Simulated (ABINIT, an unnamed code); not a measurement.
# SiC (Moissanite 3C): response to strain, field and displacements

How stiff is SiC (Moissanite 3C), and how do its ions respond?

Method: DFT LDA, scalar-relativistic, plane waves, PseudoDojo norm-conserving pseudopotentials, in ABINIT 10.8.3.

The experiments to compare with:

“On melting of silicon carbide under pressure” (2012, arxiv:1210.3244) quotes from earlier work for SiC, 3C polytype (zincblende) (single crystals from silicon oxide and carbon black reaction at 2800 K, annealed in air): lattice constant a (a of cubic 3C-SiC starting crystals) 4.357 Å [Starting-material characterisation; no method, uncertainty or temperature given].

“Infrared properties of SiC particles” (1999, arxiv:astro-ph/9903031) quotes from earlier work for SiC, 3C (beta, cubic zinc blende) (literature average; scatter up to 0.2): ε∞ (high-frequency dielectric constant) 6.49 [average of published experimental values; polytype label garbled in the row, 3C inferred …].

“Non-Destructive Mechanical Characterization of Sic Fibers by Raman Spectroscopy” (2007, arxiv:cond-mat/0701342) reports for SiC, beta-SiC (3C, zinc blende), by micro-Raman backscattering, 514.5 nm (near-stoichiometric polycrystalline SiC fibers (Hi-S, SA, Sylramic; C/Si below 1.1), cross sections, 300 K): Raman mode (TO at Gamma (degenerate TO1/TO2), approximate peak position) about 796 cm⁻¹ [polymer-derived SiC fibers with excess carbon and stacking disorder; satellite line near …].

“Optical properties of silicon carbide for astrophysical applications I. New laboratory infrared reflectance spectra and optical constants” (2008, arxiv:0803.1210) reports for SiC, 3C (zinc blende), by FTIR reflectance, classical dispersion analysis (high-purity CVD 3C-SiC wafer, 292 K): infrared mode (TO at Gamma) about 797.5 cm⁻¹ [TO position from reflectance band and dispersion fit; imperfect surface polish].

This is a report of a sequence of runs, with most program output left out.

### 1. The starting structure

The structure is cubic, space group F-43m (No. 216). Conventional cell: a = 4.326 Å, b = 4.326 Å, c = 4.326 Å, α = 90.00°, β = 90.00°, γ = 90.00°. Nearest to Si lie 4 C at 1.87 Å. Nearest to C lie 4 Si at 1.87 Å. Farther neighbours are not listed.

### 2. Relaxing the cell and atoms

The harmonic expansion needs vanishing forces, and a free crystal bears no stress, so cell and atoms are brought to rest. Stress is more sensitive to the basis than forces are: the last 3 Ha under the cutoff are smoothed with ecutsm.

The starting cell comes from a relaxation made beforehand in the unnamed code (LDA, PseudoDojo NC).

Input file relax.abi:

```
# relaxation
ionmov 2
optcell 2
dilatmx 1.08
ntime 40
tolmxf 1.0d-05
tolvrs 1.0d-14
prtwf 0
prtden 0
chksymtnons 0

# basis, mesh and filling
ecut 46.0
ecutsm 3.0
ngkpt 10 10 10
nshiftk 1
shiftk 0.0 0.0 0.0
istwfk *1
occopt 1
nband 4
nstep 100
diemac 9.0
prtebands 0
prtgsr 0
useylm 1

# cell and atoms
acell 5.78021213 5.78021213 5.78021213
rprim 
    0.0 0.7071067812 0.7071067812
    0.7071067812 0.0 0.7071067812
    0.7071067812 0.7071067812 0.0
ntypat 2
znucl 14 6
natom 2
typat 1 2
xred 
    0.0 0.0 0.0
    0.25 0.25 0.25
pp_dirpath "./pseudo"
pseudos "Si.upf, C.upf"
```

Launch:

```bash
> OMP_NUM_THREADS=1 mpirun -n 4 abinit relax.abi > relax.log
```

Hardware: 4 MPI ranks of Intel Xeon at 2.70GHz, shared host.

Little changed from the start: no atom moved by 0.005 Å and no cell edge by 0.1 %.

Read from the output:

| Quantity | Value |
| --- | --- |
| volume per atom | 10.12 Å³ |
| pressure | -0.002477 GPa |

### 3. Ground state

First-order wavefunctions inherit every error of the ground state, hence the very tight tolvrs. The mesh is shifted off Γ, since shifted meshes converge sums over the zone faster. ecutsm smooths the kinetic energy at the cutoff, which the strain response needs since the basis changes with the cell.

Input file gs.abi:

```
# ground state
tolvrs 1.0d-16
prtden 1
prtwf 1

# basis, mesh and filling
ecut 46.0
ecutsm 3.0
ngkpt 8 8 8
nshiftk 4
shiftk 
    0.5 0.5 0.5
    0.5 0.0 0.0
    0.0 0.5 0.0
    0.0 0.0 0.5
istwfk *1
occopt 1
nband 4
nstep 100
diemac 9.0
prtebands 0
prtgsr 0
useylm 1

# cell and atoms
acell 5.78021213 5.78021213 5.78021213
rprim 
    0.0 0.7071067812 0.7071067812
    0.7071067812 0.0 0.7071067812
    0.7071067812 0.7071067812 0.0
ntypat 2
znucl 14 6
natom 2
typat 1 2
xred 
    0.0 0.0 0.0
    0.25 0.25 0.25
pp_dirpath "./pseudo"
pseudos "Si.upf, C.upf"
```

Launch:

```bash
> OMP_NUM_THREADS=1 mpirun -n 4 abinit gs.abi > gs.log
```

Hardware: 4 MPI ranks.

Numbers from this step:

```yaml
pressure: -0.003983 GPa
```

The cell stands at -0.0040 GPa, close enough for phonons.

### 4. Empty bands

Empty bands on the ground state's density check that the gap assumed so far is there in this cell.

Input file gap.abi:

```
# empty bands on the ground state's density
iscf -2
getden_filepath "gso_DEN"
tolwfr 1.0d-12
nbdbuf 2
prtwf 0

# basis, mesh and filling
ecut 46.0
ecutsm 3.0
ngkpt 12 12 12
nshiftk 1
shiftk 0.0 0.0 0.0
istwfk *1
occopt 1
nband 8
nstep 100
diemac 9.0
prtebands 0
prtgsr 0
useylm 1

# cell and atoms
acell 5.78021213 5.78021213 5.78021213
rprim 
    0.0 0.7071067812 0.7071067812
    0.7071067812 0.0 0.7071067812
    0.7071067812 0.7071067812 0.0
ntypat 2
znucl 14 6
natom 2
typat 1 2
xred 
    0.0 0.0 0.0
    0.25 0.25 0.25
pp_dirpath "./pseudo"
pseudos "Si.upf, C.upf"
```

Launch:

```bash
> OMP_NUM_THREADS=1 mpirun -n 4 abinit gap.abi > gap.log
```

This step gave:

```yaml
gap_on_the_k_mesh: 1.311 eV
```

In this cell the gap on the mesh is 1.3 eV, indirect (smallest direct 4.6 eV), so fixed occupations hold.

### 5. Linear response at Γ

The derivative of the wavefunctions by k comes first, since the response to a field is built on it; then the field and the displacements that symmetry doesn't supply are solved at q = 0. Strain perturbations add the elastic and piezoelectric tensors.

It reads the wavefunctions written in step 3.

Input file dfpt_gamma.abi:

```
ndtset 2

# common to the responses
getwfk_filepath "gso_WFK"
kptopt 2
nqpt 1
qpt 0.0 0.0 0.0
asr 0
chneut 0

# d/dk
rfelfd1 2
rfdir1 1 1 1
iscf1 -3
tolwfr1 1.0d-20

# displacements, field, strain
rfphon2 1
rfatpol2 1 2
rfdir2 1 1 1
rfelfd2 3
getddk2 1
rfstrs2 3
tolvrs2 1.0d-10
prtwf2 0

# basis, mesh and filling
ecut 46.0
ecutsm 3.0
ngkpt 8 8 8
nshiftk 4
shiftk 
    0.5 0.5 0.5
    0.5 0.0 0.0
    0.0 0.5 0.0
    0.0 0.0 0.5
istwfk *1
occopt 1
nband 4
nstep 100
diemac 9.0
prtebands 0
prtgsr 0
useylm 1

# cell and atoms
acell 5.78021213 5.78021213 5.78021213
rprim 
    0.0 0.7071067812 0.7071067812
    0.7071067812 0.0 0.7071067812
    0.7071067812 0.7071067812 0.0
ntypat 2
znucl 14 6
natom 2
typat 1 2
xred 
    0.0 0.0 0.0
    0.25 0.25 0.25
pp_dirpath "./pseudo"
pseudos "Si.upf, C.upf"
```

Launch:

```bash
> OMP_NUM_THREADS=1 mpirun -n 4 abinit dfpt_gamma.abi > dfpt_gamma.log
```

Hardware: 4 MPI ranks.

Read from the output:

- miss of the charge sum rule: 6.38e-5 e
- largest acoustic frequency at the zone centre before the sum rule: 0.44 cm⁻¹
- highest optical zone-centre mode (no LO-TO term): 798.0 cm⁻¹
- lowest optical zone-centre mode: 798.0 cm⁻¹
- mean high-frequency dielectric constant: 6.87
- largest Born charge in size (third of the trace): 2.722 e

Born charge (rows field, columns displacement), before the sum rule (e), principal values of the symmetric part by kind of site:

```
atom  atoms with these values    low  middle   high   mean
 Si1                        1   2.72    2.72   2.72   2.72
  C2                        1  -2.72   -2.72  -2.72  -2.72
```

In full for Si1:

```
2.72 0.00 0.00
0.00 2.72 0.00
0.00 0.00 2.72
```

High-frequency dielectric tensor:

```
6.87 0.00 0.00
0.00 6.87 0.00
0.00 0.00 6.87
```

The acoustic modes at Γ come out as far as 0.4 cm⁻¹ from zero, where they should vanish, a small numerical error; the Born charges miss their sum rule by 6.4e-5 e, which is good.

### 6. Modes with the sum rule

anaddb reads the merged derivatives, imposes the acoustic sum rule and charge neutrality, and adds the LO-TO term along chosen directions. Relaxed-ion constants follow from the clamped ones, the internal strain and the force constants.

Input file anaddb.abi:

```
ddb_filepath "gamma_DDB"
output_file "anaddb.abo"
outdata_prefix "anaddb"
asr 1
chneut 1
enunit 2
eivec 1
nph1l 1
qph1l 0.0 0.0 0.0 1.0
dieflag 3
nph2l 3
qph2l 
    1.0 0.0 0.0 0.0
    0.0 0.0 1.0 0.0
    1.0 1.0 1.0 0.0
elaflag 3
instrflag 1
piezoflag 3
```

Input file mrgddb.in:

```
gamma_DDB
merged
2
dfpt_gammao_DS2_DDB
gso_DDB
```

Launch:

```bash
> mrgddb < mrgddb.in > mrgddb.log
> OMP_NUM_THREADS=1 anaddb anaddb.abi > anaddb.log
```

Hardware: 1 thread.

Read from the output:

| Item | Value |
| --- | --- |
| miss of the charge sum rule | 6.40e-5 e |
| mean static dielectric constant | 10.23 |
| highest mode moved by the LO-TO term | 973.9 cm⁻¹ |

No LO-TO term; unit eigenvectors of the mass-weighted matrix, from anaddb's displacements. Modes at Γ, with each element's share of the kinetic energy:

```
mode  frequency (cm⁻¹)  symmetry  Si %  C %
   1               0.0  acoustic    70   30
   2               0.0  acoustic    70   30
   3               0.0  acoustic    70   30
   4             798.0        T2    30   70
   5             798.0        T2    30   70
   6             798.0        T2    30   70
```

Displacements in mode 5 (798.0 cm⁻¹), the largest set to 1:
```
Si1  0.00  0.43  0.00
C2   0.00 -1.00  0.00
```

Trace of the oscillator strength, degenerate modes summed. Lines of the infrared spectrum (strongest = 100):

```
position (cm⁻¹)  lines merged  IR intensity, relative
            798             3                     100
```

Static dielectric tensor (ions relaxed, fixed cell):

```
10.23  0.00  0.00
 0.00 10.23  0.00
 0.00  0.00 10.23
```

C, clamped ions (GPa):

```
403.4 140.7 140.7   0.0   0.0   0.0
140.7 403.4 140.7   0.0   0.0   0.0
140.7 140.7 403.4   0.0   0.0   0.0
  0.0   0.0   0.0 284.6   0.0   0.0
  0.0   0.0   0.0   0.0 284.6   0.0
  0.0   0.0   0.0   0.0   0.0 284.6
```

C, relaxed ions (GPa):

```
403.4 140.7 140.7   0.0   0.0   0.0
140.7 403.4 140.7   0.0   0.0   0.0
140.7 140.7 403.4   0.0   0.0   0.0
  0.0   0.0   0.0 254.5   0.0   0.0
  0.0   0.0   0.0   0.0 254.5   0.0
  0.0   0.0   0.0   0.0   0.0 254.5
```

Piezoelectric e, clamped ions (C/m²). Tensor:

```
field along  xx  yy  zz       yz       xz       xy
          x   0   0   0  -0.9051        0        0
          y   0   0   0        0  -0.9051        0
          z   0   0   0        0        0  -0.9051
```

Piezoelectric e, relaxed ions (C/m²). Tensor:

```
field along  xx  yy  zz      yz      xz      xy
          x   0   0   0  0.0423       0       0
          y   0   0   0       0  0.0423       0
          z   0   0   0       0       0  0.0423
```

The rule moves no optical mode by more than 0.1 cm⁻¹.

### 7. Sum rules set otherwise (asr 0)

Without the rule the raw error of the acoustic modes shows.

Edit anaddb.abi of step 6 so:

```diff
@@ -3,4 +3,4 @@
 outdata_prefix "anaddb"
-asr 1
-chneut 1
+asr 0
+chneut 0
 enunit 2
```

mrgddb.in is that of step 6.

Zone-centre frequencies as printed; negative means imaginary. Modes:

```
mode  frequency (cm⁻¹)
   1              0.44
   2              0.44
   3              0.44
   4               798
   5               798
   6               798
```

### 8. Cross-check with the unnamed code

The same cell, potentials and cutoff go through another code, on another k mesh. Its k mesh is centred on Γ.

This step: DFT LDA, scalar-relativistic, plane waves, PseudoDojo norm-conserving pseudopotentials (unnamed code).

Input file input.yaml:

```yaml
crystal:
  lattice:
    - [0.0, 2.1628674868, 2.1628674868]
    - [2.1628674868, 0.0, 2.1628674868]
    - [2.1628674868, 2.1628674868, 0.0]
  atoms:
    - { symbol: Si, position: [0.0, 0.0, 0.0] }
    - { symbol: C, position: [0.25, 0.25, 0.25] }
kpoints:
  mp_grid: { grid: [12, 12, 12] }
hamiltonian:
  xc: lda
  pseudopotentials: { kind: nc, accuracy: standard }
scf:
  occupations: { method: fixed }
output:
  eigenvalues: true
basis:
  ecutwfc: 1251.724
phonons:
  method: dfpt
  dielectric: true
  rigid_motions: translations
```

Launch:

```bash
> dft run input.yaml --threads 4 --pin off --max-ram 8192MiB --backend cpu --events-out ev --progress --plain --runs-dir out
```

Elapsed: 25 s, on 4 threads; peak memory 0.94 GiB.

This step gave:

```
sum-rule residual before enforcement     : 1.02e-4 eV/Å²
miss of the charge sum rule              : 9.12e-5 e
estimated error of the dielectric tensor : 0.01823
estimated error of the Born charges      : 0.008582 e
mean high-frequency dielectric constant  : 6.869
highest mode moved by the LO-TO term     : 974.0 cm⁻¹
```

Transverse modes. Infrared lines, with heights relative to the strongest:

```
position (cm⁻¹)  label  IR intensity ((D/Å)²/amu), degenerate modes summed, relative
            798     T2                                                           100
```

### 9. The two compared: ABINIT PseudoDojo and the unnamed code, PseudoDojo

Worked out from the results:

* root-mean-square difference: 0 cm⁻¹
* largest difference: 0 cm⁻¹

Frequencies side by side, by row:

```
q (reciprocal lattice)  mode  ABINIT PseudoDojo (cm⁻¹)  unnamed, PseudoDojo (cm⁻¹)
                 0 0 0     1                         0                          0
                 0 0 0     2                         0                          0
                 0 0 0     3                         0                          0
                 0 0 0     4                       798                        798
                 0 0 0     5                       798                        798
                 0 0 0     6                       798                        798
```

The two runs side by side. Further quantities:

```
                                                                               quantity  ABINIT PseudoDojo  unnamed, PseudoDojo
                                                                                mean ε∞               6.87               6.869
largest Born charge in size (e; the first before, the second after the charge sum rule)              2.722               2.722
                                                       summed IR intensity ((D/Å)²/amu)              60.97               60.97
```

At the zone centre the largest difference (acoustic modes at Γ apart) is 0.001 % of the highest mode.

### 10. Finite strains in the unnamed code

Finite strains of the cell give the same constants by another road.

Edit input.yaml of step 8 so:

```diff
@@ -16,2 +16,4 @@
 output:
+  forces: true
+  stress: true
   eigenvalues: true
@@ -19,5 +21,3 @@
   ecutwfc: 1251.724
-phonons:
-  method: dfpt
-  dielectric: true
-  rigid_motions: translations
+elastic:
+  mode: relaxed_ion
```

Wall time 49 s (4 threads); peak memory 0.57 GiB; 3.1 min of CPU time.

Read from the output:

| Property | Result |
| --- | --- |
| pressure | -0.003627 GPa |

The Voigt bulk modulus by finite strains is 228.2 GPa.

### 11. The two compared

The two runs side by side. Further quantities:

```
 quantity  ABINIT  unnamed
C11 (GPa)   403.4   403.4
C12 (GPa)   140.7   140.7
C13 (GPa)   140.7   140.7
C22 (GPa)   403.4   403.4
C23 (GPa)   140.7   140.7
C33 (GPa)   403.4   403.4
C44 (GPa)   254.5   254.5
C55 (GPa)   254.5   254.5
C66 (GPa)   254.5   254.5
```

### 12. Outcome

```
space group after relaxation                                           : F-43m
volume per atom                                                        : 10.1 Å³
highest optical zone-centre mode (no LO-TO term)                       : 798.0 cm⁻¹
highest mode moved by the LO-TO term                                   : 973.9 cm⁻¹
mean high-frequency dielectric constant                                : 6.87
largest Born charge in size (third of the trace)                       : 2.72 e
mean static dielectric constant                                        : 10.2
C11, C33, C44, C12 (relaxed ions)                                      : 403.4, 403.4, 254.5, 140.7 GPa
imaginary optical modes at the zone centre (no q mesh in this session) : none
largest difference from the unnamed code, PseudoDojo                             : 0 cm⁻¹
```

In words: SiC (Moissanite 3C) has a bulk modulus of 228.2 GPa (Voigt mean, relaxed ions). Its largest piezoelectric constant is 0.042 C/m² in size. At the LDA level the optical modes of SiC (Moissanite 3C) at the zone centre (no LO-TO term) lie at 798 cm⁻¹. Along the directions run, the highest mode that the macroscopic field moves lies at 974 cm⁻¹. Lattice motion raises the mean dielectric constant from 6.87 to 10.23. Letting the ions relax under strain lowers the stiffness by up to 30 GPa. Strain response and finite strains agree within 0.0 % of the largest constant. The Lyddane-Sachs-Teller relation holds: (ωLO/ωTO)² is 1.49 and ε₀/ε∞ is 1.49. ABINIT PseudoDojo and the unnamed code, PseudoDojo agree to 0.01 cm⁻¹ (0.001 % of the highest mode compared) on all solved modes but the acoustic ones at Γ, without the LO-TO term. These are harmonic frequencies at zero temperature: anharmonic shifts and linewidths and thermal expansion are left out.

Computed beside measured:

| quantity | measured | LDA PseudoDojo norm-conserving, ABINIT | LDA PseudoDojo norm-conserving |
| --- | --- | --- | --- |
| lattice constant a (Å) | 4.357 | 4.326 (-0.7 %) | - |
| ε∞ (mean of the tensor) | 6.49 | 6.87 (+5.9 %) | 6.87 (+5.8 %) |
| Raman mode, TO at Gamma (degenerate … (cm⁻¹) | 796 | 798 (+0.3 %) | 798 (+0.3 %) |
| infrared mode, TO at Gamma (cm⁻¹) | 797.5 | 798 (+0.1 %) | 798 (+0.1 %) |

Measured values from arxiv:1210.3244 (2012), arxiv:astro-ph/9903031 (1999), arxiv:cond-mat/0701342 (2007) and arxiv:0803.1210 (2008).

Verdict: The lattice constant a is off by -0.7 %: fair agreement. The ε∞ is off by +5.9 % at LDA PseudoDojo norm-conserving, ABINIT: good agreement. The Raman mode is off by +0.3 % at LDA PseudoDojo norm-conserving, ABINIT: good agreement. The infrared mode is off by +0.1 % at LDA PseudoDojo norm-conserving, ABINIT: good agreement. The grades are ours: good and fair within 0.7 and 1.5 % for the lattice constant a, 7 and 18 % for the ε∞, 3 and 7 % for the Raman mode and 3 and 7 % for the infrared mode. For lattice constants, Raman mode and infrared mode the calculation has a static lattice, without zero-point motion or thermal expansion (measured at up to 300 K).

[Host names and launcher messages were left out of these logs when they were recorded.]

[Logs are printed without paths, hosts, clocks, repeated set-up lines and the standing remarks that a program may print on its own settings, such as how far it seeks lower states.]

[Hosts, paths, dates, database ids (printed as entryN), source tags and the programs' standing remarks are cut or masked in the printed files.]
